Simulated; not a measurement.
# Structural relaxation of Na3P6N11 (P2_13) (80 atoms), part 2 of 2

Wanted: the relaxed structure of Na3P6N11 (P2_13) (80 atoms) and its electronic structure.

Kohn-Sham DFT, PBE, PAW (set soft_2), plane waves.

The cell: 12 Na, 24 P and 44 N. Sampling is at Γ alone, for a cell whose shortest periodic width is 10 Å.

So far. Step 3 (Relaxation): The relaxation changed the energy by -109 meV/atom, and atoms moved by 0.29 Å r.m.s., 1.4 Å at most.

### 4. Distances and neighbours after relaxation

Density 2.63 g/cm³, 12.92 Å³ an atom.

g(r), total and by pair (bins of 0.2 Å):

```
r (Å)  total   N-N    N-P  N-Na   P-P  P-Na  Na-Na
 1.50   1.25  0.00   3.77  0.00  0.00  0.00   0.00
 1.70   3.37  0.00  10.22  0.00  0.00  0.00   0.00
 1.90   0.00  0.00   0.00  0.00  0.00  0.00   0.00
 2.10   0.00  0.00   0.00  0.00  0.00  0.00   0.00
 2.30   0.16  0.00   0.00  0.96  0.00  0.00   0.00
 2.50   0.42  0.19   0.00  2.21  0.00  0.00   0.00
 2.70   3.21  8.23   0.00  3.01  2.40  0.00   0.00
 2.90   0.65  0.05   0.00  1.29  4.22  0.48   0.00
 3.10   1.39  0.13   1.80  0.82  3.59  3.31   0.00
 3.30   0.58  0.36   0.92  0.36  0.00  1.20   0.00
 3.50   0.73  0.00   0.03  1.32  0.00  5.65   0.00
 3.70   0.79  0.37   0.94  1.09  0.00  1.79   1.22
 3.90   1.21  1.08   2.14  0.62  0.00  0.38   1.84
 4.10   1.25  1.41   1.76  0.28  1.05  0.41   2.72
 4.30   1.03  0.47   1.52  2.03  0.00  0.16   1.89
 4.50   0.73  1.09   0.00  2.07  0.00  0.49   0.82
 4.70   0.63  0.95   0.24  1.01  0.00  0.76   1.04
 4.90   1.01  1.23   0.56  1.05  2.12  0.79   0.96
 5.10   1.17  1.59   1.13  0.75  1.28  0.65   0.89
 5.30   1.18  1.62   0.97  0.51  1.25  1.84   0.21
 5.50   0.60  0.35   0.37  0.13  3.42  0.28   0.56
 5.70   1.01  0.72   1.44  0.54  0.09  2.33   0.35
 5.90   0.85  0.37   1.17  1.42  0.42  0.62   1.16
 6.10   1.31  1.17   1.83  1.69  0.00  0.19   2.11
 6.30   1.29  1.27   1.21  1.27  1.46  1.77   0.28
 6.50   1.22  1.58   1.07  0.87  1.88  0.34   1.75
 6.70   0.76  0.73   0.86  0.47  1.15  0.26   2.42
 6.90   0.64  0.46   0.55  1.12  0.00  1.35   0.73
```

### 5. Single point at the relaxed geometry

One more single point at the end of the walk gives the fuller output and checks the residual forces.

The input, input.yaml:

```yaml
crystal:
  lattice:
    - [10.112, 0.0, 0.0]
    - [0.0, 10.112, 0.0]
    - [0.0, 0.0, 10.112]
  atoms:
    - { symbol: Na, position: [0.54181, 0.54098, 0.53906] }
    - { symbol: Na, position: [0.96462, 0.46335, 0.03609] }
    - { symbol: Na, position: [0.46562, 0.02921, 0.96622] }
    - { symbol: Na, position: [0.02839, 0.97427, 0.47263] }
    [... 70 atom lines left out ...]
    - { symbol: "N", position: [0.88451, 0.79206, 0.52402] }
    - { symbol: "N", position: [0.38508, 0.71346, 0.4746] }
    - { symbol: "N", position: [0.02424, 0.61722, 0.21219] }
    - { symbol: "N", position: [0.97558, 0.11798, 0.29052] }
    - { symbol: "N", position: [0.52218, 0.88702, 0.78739] }
    - { symbol: "N", position: [0.46496, 0.39169, 0.70506] }
kpoints:
  mp_grid: { grid: [1, 1, 1] }
hamiltonian:
  xc: pbe
scf:
  occupations: { method: gaussian, width: 0.025 }
output:
  forces: true
  stress: true
  populations: true
  dos:
    method: { smearing: { sigma: 0.15 } }
    de: 0.1
    projected: { site_lists: { "N": ["N"], Na: [Na], P: [P] } }
  eigenvalues: true
  write_density: true
  write_potential: true
  volumetric_format: npy
```

Run with:

```console
$ dft run input.yaml --threads 4 --pin off --max-ram 8192MiB --backend cpu --events-out ev --progress --plain --runs-dir out
```

Numbers of over 12 decimals in the logs are rounded to 6 here.

The log of the run:

```text
[...]
Crystal: 80 atoms, lattice volume = 1033.978 Å³
Basis set: ecut = 420 eV, 20197 PW (Γ), exchange–correlation on 144×144×144 points (8 copies of the dense FFT grid, shifted against one another)
Bands: 304, of which v1, the nominal top of the filled ones, is band 224 counted from 1 (223 counted from 0)
Symmetry: 1 space group operations
[...]
k-points: 1
[...]
SCF iter   1: F=—  HF=-52911.856105 eV  |F-HF|=—  |Δ(HF+E_count)|=         —  Δρ=4.60e-3  dr2=4.98e-1  ethr=1.77e-3  ⟨swp⟩=8.0  Hψ=1531  notcnv=0  defer=50
[...]
SCF iter  10: F=-52911.754291 eV  HF=-52911.754291 eV  |F-HF|=4.42e-9  |Δ(HF+E_count)|=   2.42e-8  Δρ=1.01e-6  dr2=1.27e-8  ethr=2.23e-11  ⟨swp⟩=10.0  Hψ=1850  notcnv=0
SCF 1 converged in 10 iterations: F = -52911.754291 eV  dr2 = 1.27e-8
[...]
SCF converged after 10 iterations
Free energy (F): -52911.754291 eV
[...]
Internal energy: -52911.754291 eV  (E = F + TS)
E sigma→0 (E₀):  -52911.754291 eV
Fermi energy:    7.356144 eV
[...]
--- Forces (eV/Å), atoms counted from 1 ---
  atom   1  Na     0.00517317    -0.00122882    -0.00007957
  atom   2  Na     0.00252878    -0.00704743    -0.00393188
  atom   3  Na     0.00017279     0.00006521    -0.00400914
  atom   4  Na    -0.00182017     0.00177372     0.00247592
  atom   5  Na     0.00182088    -0.00192380    -0.00345596
  atom   6  Na     0.00348625     0.00470098     0.00676763
  atom   7  Na    -0.00384334     0.00055581     0.00192117
  atom   8  Na    -0.00284190    -0.00513402     0.00151842
  atom   9  Na    -0.00166354     0.00243046     0.00181205
  atom  10  Na    -0.00106846     0.00184599    -0.00248877
  atom  11  Na    -0.00232327    -0.00161324     0.00144030
  atom  12  Na    -0.00015479     0.00310442     0.00192416
  atom  13  P      0.00004165     0.00222325    -0.00207096
  atom  14  P     -0.00480805     0.02328523     0.01004621
[...]
atom  79  N      0.01197276    -0.00649666     0.00966752
  atom  80  N     -0.00615477     0.00584184    -0.00294091
  max |Σ_I F_I| component: 4.89e-5 eV/Å
--- Stress (GPa, compression-positive) ---
        1.571436      -0.076852      -0.085048
       -0.076852       1.750876       0.034081
       -0.085047       0.034082       1.841585
  P = ⅓ Tr σ = 1.7213 GPa (17.213 kbar)
--- Band table (eV) ---
[...]
--- Löwdin populations: 80 sites ---
  site symbol       q [e]
     0     Na      8.2284
     1     Na      8.2275
     2     Na      8.2245
[...]
79      N      6.0317
  spilling = 0.017225 (of n_electrons = 448.000000)
```

The job ended after 22 s (4 threads of Arm Neoverse V1, shared host; peak memory 1.2 GiB; 71 s of CPU time).

The run gave:

* free energy: -52911.7543 eV
* free energy per atom: -661.3969 eV/atom
* SCF cycles: 10
* pressure: 1.721 GPa
* r.m.s. force component: 0.00687 eV/Å
* longest force: 0.0285 eV/Å
* Fermi energy: 7.356 eV
* gap (highest filled to lowest empty level): 4.004 eV
* spilling of the projection: 0.01723

Löwdin charges by element (they lack the spilled electrons, 0.096 e an atom on average):

```csv
element,coordination,atoms,mean charge (e),spread,least,most
N,all,44,-1.01,0.0344,-1.05,-0.937
Na,all,12,0.781,0.0101,0.771,0.796
P,all,24,1.79,0.0053,1.77,1.79
```

States in the cell by windows of 1 eV, zero at the Fermi level; the larger projections on atomic orbitals stand beside the total:

```csv
from (eV),to (eV),total,N p,P p,N s,P s
-14,-13,11.7,5.7,1.8,1.4,2.7
-13,-12,6.2,3.0,1.2,0.7,1.2
-12,-11,10.8,5.4,2.2,1.3,1.7
-11,-10,10.6,5.6,2.5,1.3,1.1
-10,-9,30.2,17.8,10.5,1.2,0.3
-9,-8,19.8,12.3,6.6,0.3,0.3
-8,-7,14.6,9.5,4.4,0.3,0.2
-7,-6,8.7,6.0,0.7,1.5,0.1
-6,-5,34.5,24.9,3.1,4.7,0.2
-5,-4,35.9,30.4,1.6,1.7,0.1
-4,-3,47.4,42.4,1.3,1.4,0.1
-3,-2,32.3,29.5,0.9,0.8,0.1
-2,-1,1.3,1.3,0.0,0.0,0.0
-1,1,0.0,0.0,0.0,0.0,0.0
1,2,0.6,0.0,0.0,0.1,0.0
2,3,10.1,1.5,3.3,1.2,0.8
3,4,32.2,4.5,10.2,4.5,2.3
4,5,42.0,6.6,13.3,4.1,3.4
```

Between -26 and -14 eV lie 160 more states.

The stored curve holds about 424 of the 448 electrons; the rest, give or take the few that broadening carries across the Fermi level, lie in deeper levels below its range.

The levels nearest the highest filled one (over half full), pooled over k-points and spins:

```
level less the highest filled one (eV)  occupation
                                -0.569           2
                                -0.553           2
                                -0.500           2
                                -0.473           2
                                -0.441           2
                                     0           2
                                  4.00           0
                                  4.64           0
                                  4.66           0
                                  4.70           0
                                  4.95           0
                                  4.97           0
```

Electrostatic potential energy in the bc plane at fractional x = 0.777, with atoms of Na and P and N within 0.2 Å of it. With pseudopotentials it is smooth inside the atoms' cores, unlike the true potential.

Ten even steps from '_' (-52 eV) to '@' (11 eV), each cell a mean:
```
@@@@@@@@%%%%%%%%@@@@@@@@@@@@%%##%%%%@@@@@@@@@@@@@@@@@@@@
@@@@@@@@@@@@@@@@@@@@@@@@@@%%==::++%%@@@@@@@@@@@@@@@@@@@@
@@@@@@@@@@@@@@@@@@@@@@@@@@**..__--%%@@@@@@@@@@@@@@@@@@@@
@@@@@@@@@@@@@@@@@@@@@@@@@@%%==--**%%@@@@@@@@@@@@@@@@@@@@
@@@@@@@@@@%%%%@@@@@@@@@@@@@@##++==**%%@@@@@@@@@@@@@@@@@@
@@@@@@@@%%++++##@@@@@@@@@@%%**..__::**%%%%@@@@@@@@@@@@@@
@@@@@@%%++____==%%@@@@@@%%##++..__::******%%@@@@@@@@@@@@
@@@@@@%%**....++%%@@@@##--::==++==**######%%%%%%%%@@@@%%
%%@@@@@@%%####%%@@@@@@++____--%%%%%%@@@@%%##====**%%##**
%%@@@@@@@@@@@@@@@@@@@@##--::**@@@@@@@@@@%%==____--######
@@@@@@@@@@@@@@@@@@@@%%**++**%%@@@@@@@@@@%%++..__--##@@@@
@@@@@@@@@@@@@@@@@@@@##--..--**%%@@@@@@@@@@##**++##%%@@@@
@@@@@@@@@@@@@@@@@@@@##--..--**%%@@@@@@@@@@@@%%%%@@@@@@@@
@@@@@@@@@@@@@@@@@@@@%%**++++##@@@@@@@@@@@@@@@@@@@@@@@@@@
@@@@@@@@@@@@@@@@@@@@@@%%##**##@@@@@@@@@@@@@@@@@@@@@@@@@@
@@@@@@@@@@@@@@@@@@@@@@@@%%%%%%@@@@@@%%##++##%%@@@@@@@@@@
@@@@@@@@@@@@@@@@%%%%%%%%%%%%@@@@@@@@##..__::##@@@@@@@@@@
@@@@@@@@@@@@%%++--++%%####%%@@@@@@@@##::__::##@@@@@@@@@@
@@@@@@@@@@@@**..__::######%%%%@@@@@@%%##**##%%@@@@@@@@@@
++==**%%%%####--::==%%%%%%%%%%##%%@@@@@@@@@@@@@@@@@@@@%%
..__::**==::==**##%%@@@@@@%%**==##@@@@@@@@@@@@@@@@@@@@##
--..====______++%%@@@@@@@@@@%%##%%@@@@@@@@@@@@@@@@@@@@%%
%%%%%%++______++%%@@@@@@@@@@@@%%%%@@@@@@@@@@@@@@@@@@@@@@
@@@@@@##++--++##@@@@@@@@@@@@@@%%%%%%@@@@@@@@@@@@@@@@@@@@
```
Columns run along b (10.1 Å; values clipped at the 3rd and 97th percentile), rows up along c (10.1 Å). Atoms in or near the plane, at fractional coordinates: Na at (0.72, 0.28), Na at (0.21, 0.71), P at (0.19, 0.08), N at (0.04, 0.13), N at (0.46, 0.64), N at (0.29, 0.22), N at (0.53, 0.89).

Valence density in the bc plane at fractional x = 0.777, with atoms of Na and P and N within 0.2 Å of it. It is the smooth field of the valence electrons, not physical close to the nuclei.

Values in e/Å³, 13 rows by 16 columns, each cell a mean:
```
 0  0  0  1  0  0  0  0  1  1  0  0  0  0  0  0
 0  0  0  0  0  0  0  1  3  2  0  0  0  0  0  0
 0  0  0  0  0  0  0  0  1  1  0  0  0  0  0  0
 0  0  2 11  2  0  0  1  1  1  1  1  1  0  0  0
 1  0  1  3  0  0  1  3  2  0  0  1  1  0  1  1
 0  0  0  0  0  0  1  2  1  0  0  0  1  1  1  1
 0  0  0  0  0  0  1  1  0  0  0  0  0  0  0  0
 0  0  0  0  0  0  1  1  1  0  0  0  0  0  0  0
 0  0  0  0  0  0  0  1  1  0  0  4  2  0  0  0
 0  0  0  1  2  1  0  0  0  0  1 10  4  0  0  0
 2  1  0  1  3  2  0  0  1  1  0  0  0  0  0  0
 3  2  1  1  1  0  0  0  1  1  0  0  0  0  0  1
 0  0  1  1  0  0  0  0  0  0  0  0  0  0  0  0
```
Columns run along b (10.1 Å), rows up along c (10.1 Å). Atoms in or near the plane, at fractional coordinates: Na at (0.72, 0.28), Na at (0.21, 0.71), P at (0.19, 0.08), N at (0.04, 0.13), N at (0.46, 0.64), N at (0.29, 0.22), N at (0.53, 0.89).

Mean Löwdin charges: N -1.01, Na +0.78, P +1.79 e (they miss 1.7 % of the electrons, so they add up to more than the cell's charge). The largest share in the top eV of filled states is N p (94 % of the projected weight), and in the lowest eV of empty states P p (39 % of the projected weight).

A closer look about N40, whose charge lies farthest from its element's mean: 14 atoms, nearest first, numbered in the order of the input, with positions taken from that point.

```csv
atom,x,y,z,distance (Å),Löwdin charge (e)
N40,0.00,0.00,0.00,0.00,-0.94
P17,-0.27,-1.37,1.05,1.74,1.77
P24,-1.06,0.28,-1.36,1.75,1.78
P15,1.37,1.05,0.27,1.75,1.78
N57,-1.78,-1.84,0.83,2.69,-1.05
N64,-0.79,1.76,-1.88,2.70,-1.05
N55,1.89,0.80,1.75,2.70,-1.05
N44,-0.06,-0.83,2.57,2.70,-1.01
N46,-2.58,0.06,-0.84,2.72,-0.99
N51,0.88,2.59,0.04,2.73,-0.99
N71,2.60,0.72,-0.73,2.79,-1.03
N80,-0.75,-0.72,-2.60,2.80,-1.03
N73,0.71,-2.61,0.74,2.81,-1.02
Na12,-1.85,1.01,2.01,2.91,0.80
```

### 6. Changed: basis.ecutwfc = "500 eV"

Changed here: basis.ecutwfc = "500 eV".

Changes to input.yaml since step 5:

```diff
@@ -6,5 +6,5 @@
   atoms:
-    [... the 80 atom lines of step 5 ...]
+    [... the 80 atom lines of step 2 ...]
 kpoints:
-  mp_grid: { grid: [1, 1, 1] }
+  mp_grid: { grid: [1, 1, 1], shift: [0.0, 0.0, 0.0] }
 hamiltonian:
@@ -22,4 +22,3 @@
   eigenvalues: true
-  write_density: true
-  write_potential: true
-  volumetric_format: npy
+basis:
+  ecutwfc: "500 eV"
```

The log of the run:

```text
[...]
Crystal: 80 atoms, lattice volume = 1033.978 Å³
Basis set: ecut = 500 eV, 26145 PW (Γ), exchange–correlation on 150×150×150 points (8 copies of the dense FFT grid, shifted against one another)
Bands: 304, of which v1, the nominal top of the filled ones, is band 224 counted from 1 (223 counted from 0)
Symmetry: 1 space group operations
[...]
k-points: 1
[...]
SCF iter   1: F=—  HF=-52903.317785 eV  |F-HF|=—  |Δ(HF+E_count)|=         —  Δρ=4.71e-3  dr2=4.90e-1  ethr=1.77e-3  ⟨swp⟩=8.0  Hψ=1525  notcnv=0  defer=63
[...]
SCF iter   9: F=—  HF=-52903.219804 eV  |F-HF|=—  |Δ(HF+E_count)|=   4.68e-7  Δρ=3.68e-6  dr2=1.58e-7  ethr=2.23e-11  ⟨swp⟩=20.0  Hψ=2296  notcnv=0
SCF iter  10: F=-52903.219804 eV  HF=-52903.219804 eV  |F-HF|=3.25e-9  |Δ(HF+E_count)|=   1.49e-8  Δρ=1.26e-6  dr2=1.85e-8  ethr=2.23e-11  ⟨swp⟩=5.0  Hψ=865  notcnv=0
SCF 1 converged in 10 iterations: F = -52903.219804 eV  dr2 = 1.85e-8
[...]
SCF converged after 10 iterations
Free energy (F): -52903.219804 eV
[...]
Internal energy: -52903.219804 eV  (E = F + TS)
E sigma→0 (E₀):  -52903.219804 eV
Fermi energy:    7.388770 eV
[...]
Σ components = -52903.219804   (vs F -52903.219804, Δ=0.00e0)
--- Forces (eV/Å), atoms counted from 1 ---
  atom   1  Na    -0.31720087    -0.00040308    -0.02287538
  atom   2  Na     0.18853316     0.08307783     0.01634627
  atom   3  Na    -0.04881405     0.02722208     0.23780788
  atom   4  Na    -0.07677005     0.11252086     0.10000394
[...]
atom  80  N      0.66279743     2.25532896     1.93792231
  max |Σ_I F_I| component: 4.26e-5 eV/Å
--- Stress (GPa, compression-positive) ---
        7.227323       0.427244      -0.044990
        0.427244       5.544312      -0.141178
       -0.044988      -0.141178       6.344380
  P = ⅓ Tr σ = 6.3720 GPa (63.720 kbar)
--- Band table (eV) ---
[...]
--- Löwdin populations: 80 sites ---
  site symbol       q [e]
     0     Na      8.2283
     1     Na      8.2241
     2     Na      8.2254
[...]
79      N      6.0492
  spilling = 0.017429 (of n_electrons = 448.000000)
```

Wall time 24 s (4 threads); peak memory 1.4 GiB.

Geometry and reference: those of the single point at the start.

Forces differ from those of the single point at the start by 0.41 meV/Å r.m.s., 0.019 % of their size; the energy by -2.5 meV/atom. It took 1.2 times the reference's time (shared host, so rough).

### 7. Outcome

```json
{
 "energy change in the relaxation": "-109.2 meV/atom",
 "r.m.s. displacement": "0.293 Å",
 "largest displacement": "1.419 Å",
 "free energy per atom": "-661.3969 eV/atom",
 "density": "2.627 g/cm³",
 "pressure": "1.721 GPa",
 "r.m.s. force component": "0.00687 eV/Å",
 "gap (highest filled to lowest empty level)": "4.004 eV",
 "wall time of the 4 DFT runs": "3.6 min"
}
```

Relaxation lowers the energy by 109 meV/atom and moves atoms by 0.29 Å r.m.s.; the r.m.s. force component goes from 2.1 to 0.0069 eV/Å, the pressure goes from 6.4 to 1.7 GPa, and the gap from 3.66 to 4.00 eV. First to last step the energy falls by 8.733 eV; the largest move, 1.42 Å, is that of Na8. The highest filled and lowest empty levels differ by 4.00 eV at Γ alone; the mesh holds the band edges only if they fold onto it, so the gap at this level can be narrower or closed, while semilocal functionals tend to narrow gaps against experiment.

Caveats: Forces of over 1 eV/Å at the start, largest on P, show that the listed positions lie far from a minimum at this level. The pressure of 1.7 GPa says that the cell would expand at this level of theory.

[Logs are printed without paths, hosts, clocks, repeated set-up lines and the standing remarks that a program may print on its own settings, such as how far it seeks lower states.]

[Hosts, paths, dates, database ids (printed as entryN), source tags and the programs' standing remarks are cut or masked in the printed files.]
